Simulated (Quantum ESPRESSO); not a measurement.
Entries from a set of simulations; values are calculated unless marked as measured. Some values are withheld and marked by numbers in brackets.

```
Angle-resolved view of monolayer ZrBrN
1.0
     3.59918    0.00000    0.00000
    -1.79959    3.11698    0.00000
     0.00000    0.00000   21.55518
Br Zr N
2 2 2
Direct
  0.00000 0.00000 0.65081
  0.00000 0.00000 0.34919
  0.33333 0.66667 0.55999
  0.66667 0.33333 0.44001
  0.66667 0.33333 0.53993
  0.33333 0.66667 0.46007
# method: DFT, PBEsol, plane waves, ultrasoft GBRV pseudopotentials, scalar-relativistic
# program: Quantum ESPRESSO 7.5
# settings of one run: cutoff 544.2 eV, 12×12×1 k-mesh, fd occupations, smearing width 0.02 eV, gbrv-pbesol-1.5, 32 bands, photon energies (21.2, 40.8, 1486.7, 5950, 9251.7) eV, gaussian fwhm 0.6 eV, lorentzian fwhm at zero 0.2 eV, lorentzian slope 0.03 eV per eV, sample temperature 300 K, light unpolarised, analyser angle 54.7 deg from the beam (unpolarised) or the polarisation (linear), emission gaussian fwhm 0.8 eV, emission angle 60 deg from the normal, DOS method Gaussian
# notes: At 1486.7 eV the valence spectrum has its highest listed peaks within 13 eV at 1.8 eV (Br 4p), 3.5 eV (Br 4p) and 12.6 eV (N 2s), and the deeper Zr 4p line at 26.2 eV is higher still (without the spin–orbit splitting that a measurement shows). The affinity uses the Kohn–Sham gap, which is too small, so the true affinity is lower and the true ionisation potential usually higher.
# ionisation potential: [1]
# electron affinity (Kohn–Sham): 4.58 eV
# Zr 4d centre of the filled part above −10 eV, from the plotted curve, layer 3: -3.03 eV
```

**Question.** What are the withheld values?

[1] ionisation potential (ZrBrN): 6.22 eV. The valence top of monolayer ZrBrN lies 6.22 eV below the vacuum and the lowest empty level 4.58 eV.

Measured cost of this study's runs, whether or not they are used above (ZrBrN, 6 atoms, cutoff 544.2 eV), on shared hosts:

| program | run | level | k-mesh | hardware | runs | wall time |
| --- | --- | --- | --- | --- | --- | --- |
| Quantum ESPRESSO's pw.x | SCF | PBEsol | 8×8×8 | 4 MPI ranks of AMD EPYC 9R45 (Zen 5) | 1 | 69 s |
| Quantum ESPRESSO's pw.x | cell relaxation | PBEsol+D3(BJ) | 6×6×1 | 4 MPI ranks of AMD EPYC 9R45 (Zen 5) | 1 | 75 s |
| Quantum ESPRESSO's pw.x | SCF | PBEsol | 12×12×1 | 4 MPI ranks of AMD EPYC 9R45 (Zen 5) | 2 | 21 to 23 s each |
| Quantum ESPRESSO's pp.x and average.x | post-processing | PBEsol | 12×12×1 | 1 thread of AMD EPYC 9R45 (Zen 5) | 1 | 2.8 s |
| Quantum ESPRESSO's projwfc.x | projections | PBEsol | 12×12×1 | 4 MPI ranks of AMD EPYC 9R45 (Zen 5) | 1 | 1.4 s |
| Quantum ESPRESSO's pw.x | bands at fixed density | PBEsol | – | 4 MPI ranks of AMD EPYC 9R45 (Zen 5) | 2 | 28 to 96 s each |

Each time is that of one step. Some steps read the files of earlier runs, which need not all be listed here.

[Logs are printed without paths, hosts, clocks, repeated set-up lines and the standing remarks that a program may print on its own settings, such as how far it seeks lower states.]

[Hosts, paths, dates, database ids (printed as entryN), source tags and the programs' standing remarks are cut or masked in the printed files.]

[Maps of the electrostatic potential energy from the unnamed code leave out the sawtooth potential of an applied field or a dipole correction, so their vacuum need not be flat; work functions include it.]
